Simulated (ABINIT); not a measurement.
# Al2O3 (R-3): bands and cutoff in G0W0 with ABINIT

Aim: raise bands and screening cutoff together for Al2O3 (R-3) and follow gap and time.

Program: ABINIT 10.8.3. Level of theory: LDA and many-body steps on it, plane waves. Results are calculated unless marked as measured.

**1. Set-up**

Symmetry: R-3, No. 148, trigonal system. Conventional cell: a = 4.798 Å, b = 4.798 Å, c = 13.388 Å, α = 90.00°, β = 90.00°, γ = 120.00°. Nearest to Al lie 6 O at 1.91 Å. Al has 6 O at 1.92 Å nearest. Al has 6 O at 1.83 to 2.00 Å nearest. Nearest to O lie 4 Al at 1.83 to 2.00 Å. Farther neighbours and most contacts between anions are not listed.

Structure file:

```cif
data_structure
_symmetry_space_group_name_H-M 'R-3:H'
_symmetry_Int_Tables_number 148
_cell_length_a 4.7976
_cell_length_b 4.7976
_cell_length_c 13.3881
_cell_angle_alpha 90.000
_cell_angle_beta 90.000
_cell_angle_gamma 120.000
_cell_volume 266.87
loop_
_atom_site_label
_atom_site_type_symbol
_atom_site_symmetry_multiplicity
_atom_site_Wyckoff_symbol
_atom_site_fract_x
_atom_site_fract_y
_atom_site_fract_z
_atom_site_occupancy
Al1 Al 3 a 0.00000 0.00000 0.00000 1
Al2 Al 3 b 0.33333 0.66667 0.16667 1
Al3 Al 6 c 0.00000 0.00000 0.30680 1
O1 O 18 f 0.02110 0.65458 0.25854 1
```

The cell and positions are those that the Materials Project relaxed with its own functionals (PBE, PBE+U or r2SCAN), kept fixed. This is not the form that Al2O3 usually takes at ambient conditions.

**2. Empty states on the mesh, 4×4×4 mesh, 376 bands**

This step: ABINIT 10.8.3; DFT, LDA, plane waves, norm-conserving pseudopotentials.

The sums over transitions need many empty states on a uniform mesh; this step solves for them.

Input file run.abi:

```
acell 3*1.0 Angstrom
rprim 
  2.398800013908 1.384947833785 4.462708699993
  -2.398800013908 1.384947833785 4.462708699993
  0.000000000000 -2.769895667501 4.462708700014
ntypat 2
znucl 13 8
natom 10
typat 1 1 1 1 2 2 2 2 2 2
xred 
  0.000000000000 0.000000000000 0.000000000000
  0.500000000000 0.500000000000 0.500000000000
  0.693198150000 0.693198150000 0.693198150000
  0.306801850000 0.306801850000 0.306801850000
  0.396037710000 0.107972520000 0.720361470000
  0.892027480000 0.279638530000 0.603962290000
  0.279638530000 0.603962290000 0.892027480000
  0.720361470000 0.396037710000 0.107972520000
  0.107972520000 0.720361470000 0.396037710000
  0.603962290000 0.892027480000 0.279638530000
pp_dirpath "pseudos"
pseudos "Al.upf, O.upf"
ecut 36
ngkpt 4 4 4
nshiftk 1
shiftk 0 0 0
kptopt 1
chksymbreak 0
iscf -2
irdden 1
istwfk *1
nband 376
nbdbuf 34
tolwfr 1e-09
nstep 60
prtvol 0
indata_prefix "in"
outdata_prefix "out"
tmpdata_prefix "tmp"
```

Run with:

```console
$ OMP_NUM_THREADS=1 mpirun -n 4 abinit run.abi > log
```

Numbers of over 12 decimals in the logs are rounded to 6 here.

What it wrote:

```text
.Version 10.8.3 of ABINIT. v10.8.2 released Aug 2026.

 Symmetries : space group R-3 (#148); Bravais hR (rhombohedral)
[... echo of the input left out ...]
== DATASET  1 ==================================================================
-   mpi_nproc: 4, omp_nthreads: 1 (-1 if OMP is not activated)

--- !DatasetInfo
iteration_state: {dtset: 1, }
dimensions: {natom: 10, nkpt: 14, mband: 376, nsppol: 1, nspinor: 1, nspden: 1, mpw: 6226, }
cutoff_energies: {ecut:  36.0, pawecutdg:  -1.0, }
[...]
4.92596    4.92596    4.97183    4.97183    5.01482    5.03962    5.03974    5.04343
   5.04770    5.05309    5.05449    5.07567    5.07947    5.08125    5.08995    5.10298
 prteigrs : prtvol=0 or 1, do not print more k-points.

== END DATASET(S) ==============================================================
================================================================================

 -outvars: echo values of variables after computation  --------
            nband         376
             nkpt          14
          spgroup         148
 [... the other variables as echoed above ...]

 Calculation completed.
```

Elapsed: 9.8 min, on 4 MPI ranks of Arm Neoverse V2, shared host; peak memory 0.86 GiB; 39 min of CPU time.

Numbers from this step:

```yaml
gap: 6.033 eV
k_of_the_valence_top: 0.25, 0.25, 0.25
k_of_the_conduction_bottom: 0, 0, 0
least_direct_gap: 6.045 eV
k_points_computed: 14
lowest_point_of_the_top_converged_band_above_the_valence_top: 123.4578 eV
```

On this mesh the gap is 6.033 eV.

The density comes from a self-consistent run that is not shown.

**3. Screening, 4×4×4 mesh, 63 bands, screening to 50.3 eV**

The RPA dielectric matrix is built and inverted for each q.

This step: RPA screening on LDA, plane waves, norm-conserving pseudopotentials.

Changes to run.abi since step 2:

```diff
@@ -28,10 +28,11 @@
 chksymbreak 0
-iscf -2
-irdden 1
 istwfk *1
-nband 376
-nbdbuf 34
-tolwfr 1e-09
-nstep 60
-prtvol 0
+occopt 1
+irdwfk 1
+optdriver 3
+nband 63
+ecuteps 1.85
+inclvkb 2
+awtr 1
+symchi 1
 indata_prefix "in"
```

What it wrote:

```text
.Version 10.8.3 of ABINIT. v10.8.2 released Aug 2026.

 Symmetries : space group R-3 (#148); Bravais hR (rhombohedral)
[... echo of the input left out ...]
== DATASET  1 ==================================================================
-   mpi_nproc: 4, omp_nthreads: 1 (-1 if OMP is not activated)

--- !DatasetInfo
iteration_state: {dtset: 1, }
dimensions: {natom: 10, nkpt: 14, mband: 63, nsppol: 1, nspinor: 1, nspden: 1, mpw: 6226, }
cutoff_energies: {ecut:  36.0, pawecutdg:  -1.0, }
electrons: {nelect:   4.80000000E+01, charge:   0.00000000E+00, occopt:   1.00000000E+00, tsmear:   1.00000000E-02, }

 SCREENING: Calculation of the susceptibility and dielectric matrices

 Based on a program developped by R.W. Godby, V. Olevano, G. Onida, and L. Reining.
 Incorporated in ABINIT by V. Olevano, G.-M. Rignanese, and M. Torrent.
.Using double precision arithmetic ; gwpc =  8

[... cell and pseudopotentials left out ...]
--------------------------------------------------------------------------------

 ==== K-mesh for the wavefunctions ====
 Number of points in the irreducible wedge :    14
[... list of points left out ...]
 Together with  6 symmetry operations and time-reversal symmetry
 yields    64 points in the full Brillouin Zone.

 ==== Q-mesh for the screening function ====
 Number of points in the irreducible wedge :    14
[... list of points left out ...]
 Together with  6 symmetry operations and time-reversal symmetry
 yields    64 points in the full Brillouin Zone.

 setmesh: FFT mesh size selected  =    36x   36x   36
          total number of points  =        46656

 vcoul_init : cutoff-mode = AUXILIARY_FUNCTION
 q-points for optical limit:   1
     1)      0.000010    0.000020    0.000030

- screening: taking advantage of time-reversal symmetry
- Maximum band index for partially occupied states nbvw = 24
- Remaining bands to be divided among processors   nbcw = 39
- Number of bands treated by each node ~9

 Number of electrons calculated from density =   48.0000; Expected =   48.0000
 average of density, n =  0.079959
 r_s =    1.4400
 omega_plasma =   27.2765 [eV]

 calculating chi0 at frequencies [eV] :
  1    0.000000E+00    0.000000E+00
  2    0.000000E+00    2.727654E+01

--------------------------------------------------------------------------------
  q-point number  1        q = ( 0.000000, 0.000000, 0.000000) [r.l.u.]
--------------------------------------------------------------------------------
[... chi0 elements left out ...]
 For q-point:  0.000010 0.000020 0.000030
  dielectric constant =   2.9956
  dielectric constant without local fields =   3.1520

  Average fulfillment of the sum rule on Im[epsilon] for q-point    1 :     32.33  [%]
[... wings left out ...]
  q-point number  2        q = ( 0.250000, 0.000000, 0.000000) [r.l.u.]
--------------------------------------------------------------------------------
[... chi0 elements left out ...]
  Average fulfillment of the sum rule on Im[epsilon] for q-point    2 :     47.90  [%]

 [... 12 further q-points ...]
```

It took 2.4 min on 4 MPI ranks; peak memory 2 GiB.

This step gave:

| Property | Result |
| --- | --- |
| ε∞ with local fields, on this mesh, along the program's q direction | 2.996 |
| the same without local fields | 3.152 |
| plasma frequency | 27.28 eV |
| plane waves in the screening matrix | 71 |

Local fields lower ε∞ by 5 %.

**4. 63 bands, 50.3 eV**

The self-energy is evaluated for the states that the input lists, and the levels follow from it, in one-shot runs by the linearised quasiparticle equation.

This step: G0W0 on LDA, plane waves, norm-conserving pseudopotentials.

Changes to run.abi since step 3:

```diff
@@ -31,8 +31,23 @@
 irdwfk 1
-optdriver 3
+optdriver 4
 nband 63
+gwcalctyp 0
+ecutsigx 36
+symsigma 1
+nkptgw 5
+kptgw 
+  0.2500000000 0.2500000000 0.2500000000
+  0.0000000000 0.0000000000 0.0000000000
+  0.5000000000 0.0000000000 0.0000000000
+  0.5000000000 0.5000000000 0.0000000000
+  0.5000000000 0.5000000000 0.5000000000
+bdgw 
+  23 26
+  23 26
+  23 26
+  23 26
+  23 26
 ecuteps 1.85
-inclvkb 2
-awtr 1
-symchi 1
+irdscr 1
+ppmodel 1
 indata_prefix "in"
```

What it wrote:

```text
.Version 10.8.3 of ABINIT. v10.8.2 released Aug 2026.

 Symmetries : space group R-3 (#148); Bravais hR (rhombohedral)
[... echo of the input left out ...]
== DATASET  1 ==================================================================
-   mpi_nproc: 4, omp_nthreads: 1 (-1 if OMP is not activated)

--- !DatasetInfo
iteration_state: {dtset: 1, }
dimensions: {natom: 10, nkpt: 14, mband: 63, nsppol: 1, nspinor: 1, nspden: 1, mpw: 6226, }
cutoff_energies: {ecut:  36.0, pawecutdg:  -1.0, }
electrons: {nelect:   4.80000000E+01, charge:   0.00000000E+00, occopt:   1.00000000E+00, tsmear:   1.00000000E-02, }

 SIGMA: Calculation of the GW corrections

 Based on a program developped by R.W. Godby, V. Olevano, G. Onida, and L. Reining.
 Incorporated in ABINIT by V. Olevano, G.-M. Rignanese, and M. Torrent.
.Using double precision arithmetic ; gwpc =  8

[... cell and pseudopotentials left out ...]
--------------------------------------------------------------------------------

 ==== K-mesh for the wavefunctions ====
 Number of points in the irreducible wedge :    14
[... list of points left out ...]
 Together with  6 symmetry operations and time-reversal symmetry
 yields    64 points in the full Brillouin Zone.

 ==== Q-mesh for screening function ====
 Number of points in the irreducible wedge :    14
[... list of points left out ...]
 Together with  6 symmetry operations and time-reversal symmetry
 yields    64 points in the full Brillouin Zone.

 vcoul_init : cutoff-mode = AUXILIARY_FUNCTION
 q-points for optical limit:   1
     1)      0.000010    0.000020    0.000030
 setmesh: FFT mesh size selected  =    54x   54x   54
          total number of points  =       157464

 Number of electrons calculated from density =   48.0000; Expected =   48.0000
 average of density, n =  0.079959
 r_s =    1.4400
 omega_plasma =   27.2765 [eV]

 === KS Band Gaps ===
  >>>> For spin  1
   Minimum direct gap =   6.0449 [eV], located at k-point      :   0.0000  0.0000  0.0000
   Fundamental gap    =   6.0333 [eV], Top of valence bands at :   0.2500  0.2500  0.2500
                                       Bottom of conduction at :   0.0000  0.0000  0.0000
 SIGMA fundamental parameters:
 PLASMON POLE MODEL  1
 number of plane-waves for SigmaX                 6209
 number of plane-waves for SigmaC and W             71
 number of plane-waves for wavefunctions          6209
 number of bands                                    63
 number of independent spin polarizations            1
 number of spinorial components                      1
 number of k-points in IBZ                          14
 number of q-points in IBZ                          14
 number of symmetry operations                       6
 number of k-points in BZ                           64
 number of q-points in BZ                           64
 number of frequencies for dSigma/dE                 9
 frequency step for dSigma/dE [eV]                0.25
 number of omega for Sigma on real axis              0
 max omega for Sigma on real axis  [eV]           0.00
 zcut for avoiding poles [eV]                     0.10

 EPSILON^-1 parameters (SCR file):
 dimension of the eps^-1 matrix on file             71
 dimension of the eps^-1 matrix used                71
 number of plane-waves for wavefunctions          6209
 number of bands                                    63
 number of q-points in IBZ                          14
 number of frequencies                               2
 number of real frequencies                          1
 number of imag frequencies                          1

 matrix elements of self-energy operator (all in [eV])

 Perturbative Calculation

--- !SelfEnergy_ee
iteration_state: {dtset: 1, }
kpoint     : [   0.250,    0.250,    0.250, ]
spin       : 1
KS_gap     :    6.913
QP_gap     :    9.714
Delta_QP_KS:    2.801
data: !SigmaeeData |
     Band     E0 <VxcDFT>   SigX SigC(E0)      Z dSigC/dE  Sig(E)    E-E0       E
       23   4.766 -20.020 -25.740   4.512   0.824  -0.214 -21.016  -0.996   3.770
       24   4.766 -20.020 -25.740   4.512   0.824  -0.214 -21.016  -0.996   3.770
       25  11.679 -14.105  -8.997  -3.012   0.861  -0.162 -12.301   1.805  13.483
       26  13.543 -12.025  -6.433  -3.249   0.864  -0.158 -10.001   2.024  15.567

--- !SelfEnergy_ee
iteration_state: {dtset: 1, }
kpoint     : [   0.000,    0.000,    0.000, ]
spin       : 1
KS_gap     :    6.045
QP_gap     :    8.687
Delta_QP_KS:    2.642
data: !SigmaeeData |
     Band     E0 <VxcDFT>   SigX SigC(E0)      Z dSigC/dE  Sig(E)    E-E0       E
       23   4.754 -20.032 -25.725   4.491   0.824  -0.213 -21.023  -0.990   3.764
       24   4.754 -20.032 -25.725   4.491   0.824  -0.213 -21.023  -0.990   3.764
[...]
--- !SelfEnergy_ee
iteration_state: {dtset: 1, }
kpoint     : [   0.500,    0.000,    0.000, ]
spin       : 1
KS_gap     :    9.213
QP_gap     :   12.366
Delta_QP_KS:    3.154
data: !SigmaeeData |
     Band     E0 <VxcDFT>   SigX SigC(E0)      Z dSigC/dE  Sig(E)    E-E0       E
[...]
--- !SelfEnergy_ee
iteration_state: {dtset: 1, }
kpoint     : [   0.500,    0.500,    0.000, ]
spin       : 1
KS_gap     :    9.572
QP_gap     :   12.737
Delta_QP_KS:    3.165
data: !SigmaeeData |
     Band     E0 <VxcDFT>   SigX SigC(E0)      Z dSigC/dE  Sig(E)    E-E0       E
[...]
--- !SelfEnergy_ee
iteration_state: {dtset: 1, }
kpoint     : [   0.500,    0.500,    0.500, ]
spin       : 1
KS_gap     :    8.273
QP_gap     :   11.326
Delta_QP_KS:    3.053
data: !SigmaeeData |
     Band     E0 <VxcDFT>   SigX SigC(E0)      Z dSigC/dE  Sig(E)    E-E0       E
[...]
24   4.705 -19.929 -25.663   4.510   0.824  -0.214 -20.937  -1.008   3.696
       25  12.978 -13.875  -8.245  -3.249   0.859  -0.165 -11.831   2.044  15.022
       26  13.015 -12.798  -7.469  -3.090   0.861  -0.161 -10.870   1.928  14.943

== END DATASET(S) ==============================================================
================================================================================

 -outvars: echo values of variables after computation  --------
           etotal      0.0000000000E+00
            nband          63
             nkpt          14
          spgroup         148
 [... the other variables as echoed above ...]

 Calculation completed.
```

The job ended after 16 s (4 MPI ranks; peak memory 1.6 GiB; 62 s of CPU time).

Numbers from this step:

```
G0W0 gap on the mesh                         : 8.681 eV
starting gap on the mesh                     : 6.033 eV
k of the valence top                         : 0.25, 0.25, 0.25
k of the conduction bottom                   : 0, 0, 0
Z at the valence top                         : 0.824
Z at the conduction bottom                   : 0.864
least direct G0W0 gap on the computed points : 8.687 eV
```

The gap on the mesh goes from 6.03 eV to 8.68 eV, a correction of +2.65 eV.

**5. Screening, 4×4×4 mesh, 87 bands, screening to 68.6 eV**

This step: RPA screening on LDA, plane waves, norm-conserving pseudopotentials.

Changes to run.abi since step 4:

```diff
@@ -31,23 +31,8 @@
 irdwfk 1
-optdriver 4
-nband 63
-gwcalctyp 0
-ecutsigx 36
-symsigma 1
-nkptgw 5
-kptgw 
-  0.2500000000 0.2500000000 0.2500000000
-  0.0000000000 0.0000000000 0.0000000000
-  0.5000000000 0.0000000000 0.0000000000
-  0.5000000000 0.5000000000 0.0000000000
-  0.5000000000 0.5000000000 0.5000000000
-bdgw 
-  23 26
-  23 26
-  23 26
-  23 26
-  23 26
-ecuteps 1.85
-irdscr 1
-ppmodel 1
+optdriver 3
+nband 87
+ecuteps 2.52
+inclvkb 2
+awtr 1
+symchi 1
 indata_prefix "in"
```

What it wrote:

```text
.Version 10.8.3 of ABINIT. v10.8.2 released Aug 2026.

 Symmetries : space group R-3 (#148); Bravais hR (rhombohedral)
[... echo of the input left out ...]
== DATASET  1 ==================================================================
-   mpi_nproc: 4, omp_nthreads: 1 (-1 if OMP is not activated)

--- !DatasetInfo
iteration_state: {dtset: 1, }
dimensions: {natom: 10, nkpt: 14, mband: 87, nsppol: 1, nspinor: 1, nspden: 1, mpw: 6226, }
cutoff_energies: {ecut:  36.0, pawecutdg:  -1.0, }
electrons: {nelect:   4.80000000E+01, charge:   0.00000000E+00, occopt:   1.00000000E+00, tsmear:   1.00000000E-02, }

 SCREENING: Calculation of the susceptibility and dielectric matrices

 Based on a program developped by R.W. Godby, V. Olevano, G. Onida, and L. Reining.
 Incorporated in ABINIT by V. Olevano, G.-M. Rignanese, and M. Torrent.
.Using double precision arithmetic ; gwpc =  8

[... cell and pseudopotentials left out ...]
--------------------------------------------------------------------------------

 ==== K-mesh for the wavefunctions ====
 Number of points in the irreducible wedge :    14
[... list of points left out ...]
 Together with  6 symmetry operations and time-reversal symmetry
 yields    64 points in the full Brillouin Zone.

 ==== Q-mesh for the screening function ====
 Number of points in the irreducible wedge :    14
[... list of points left out ...]
 Together with  6 symmetry operations and time-reversal symmetry
 yields    64 points in the full Brillouin Zone.

 setmesh: FFT mesh size selected  =    36x   36x   36
          total number of points  =        46656

 vcoul_init : cutoff-mode = AUXILIARY_FUNCTION
 q-points for optical limit:   1
     1)      0.000010    0.000020    0.000030

- screening: taking advantage of time-reversal symmetry
- Maximum band index for partially occupied states nbvw = 24
- Remaining bands to be divided among processors   nbcw = 63
- Number of bands treated by each node ~15

 Number of electrons calculated from density =   48.0000; Expected =   48.0000
 average of density, n =  0.079959
 r_s =    1.4400
 omega_plasma =   27.2765 [eV]

 calculating chi0 at frequencies [eV] :
  1    0.000000E+00    0.000000E+00
  2    0.000000E+00    2.727654E+01

--------------------------------------------------------------------------------
  q-point number  1        q = ( 0.000000, 0.000000, 0.000000) [r.l.u.]
--------------------------------------------------------------------------------
[... chi0 elements left out ...]
 For q-point:  0.000010 0.000020 0.000030
  dielectric constant =   3.0158
  dielectric constant without local fields =   3.2013

  Average fulfillment of the sum rule on Im[epsilon] for q-point    1 :     43.57  [%]
[... wings left out ...]
  q-point number  2        q = ( 0.250000, 0.000000, 0.000000) [r.l.u.]
--------------------------------------------------------------------------------
[... chi0 elements left out ...]
  Average fulfillment of the sum rule on Im[epsilon] for q-point    2 :     57.26  [%]

 [... 12 further q-points ...]
```

Elapsed: 3.8 min, on 4 MPI ranks; peak memory 2.3 GiB; 15 min of CPU time.

Numbers from this step:

```yaml
eps_infinity_with_local_fields_on_this_mesh_along_the_program_s_q_direction: 3.016
the_same_without_local_fields: 3.201
plasma_frequency: 27.28 eV
plane_waves_in_the_screening_matrix: 121
```

(Part 1 of 2 ends here.)

[Paths, hosts, dates, memory and timing lines, banners, echoed tables and standing remarks are left out of the program output.]

[Logs are printed without paths, hosts, clocks, repeated set-up lines and the standing remarks that a program may print on its own settings, such as how far it seeks lower states.]

[Runs of the session that timed out or met a known fault of the program may be left out.]

[Hosts, paths, dates, database ids (printed as entryN), source tags and the programs' standing remarks are cut or masked in the printed files.]

[G0W0 gaps are taken among the corrected bands and points alone; a level outside them can change the order at an edge.]

[Where the unnamed code stands beside ABINIT at settings called matched, ABINIT's density can come from a denser mesh and the files from another edition; pairs whose starting gaps differed by over 0.03 eV were left out, so agreement reads better than it is.]
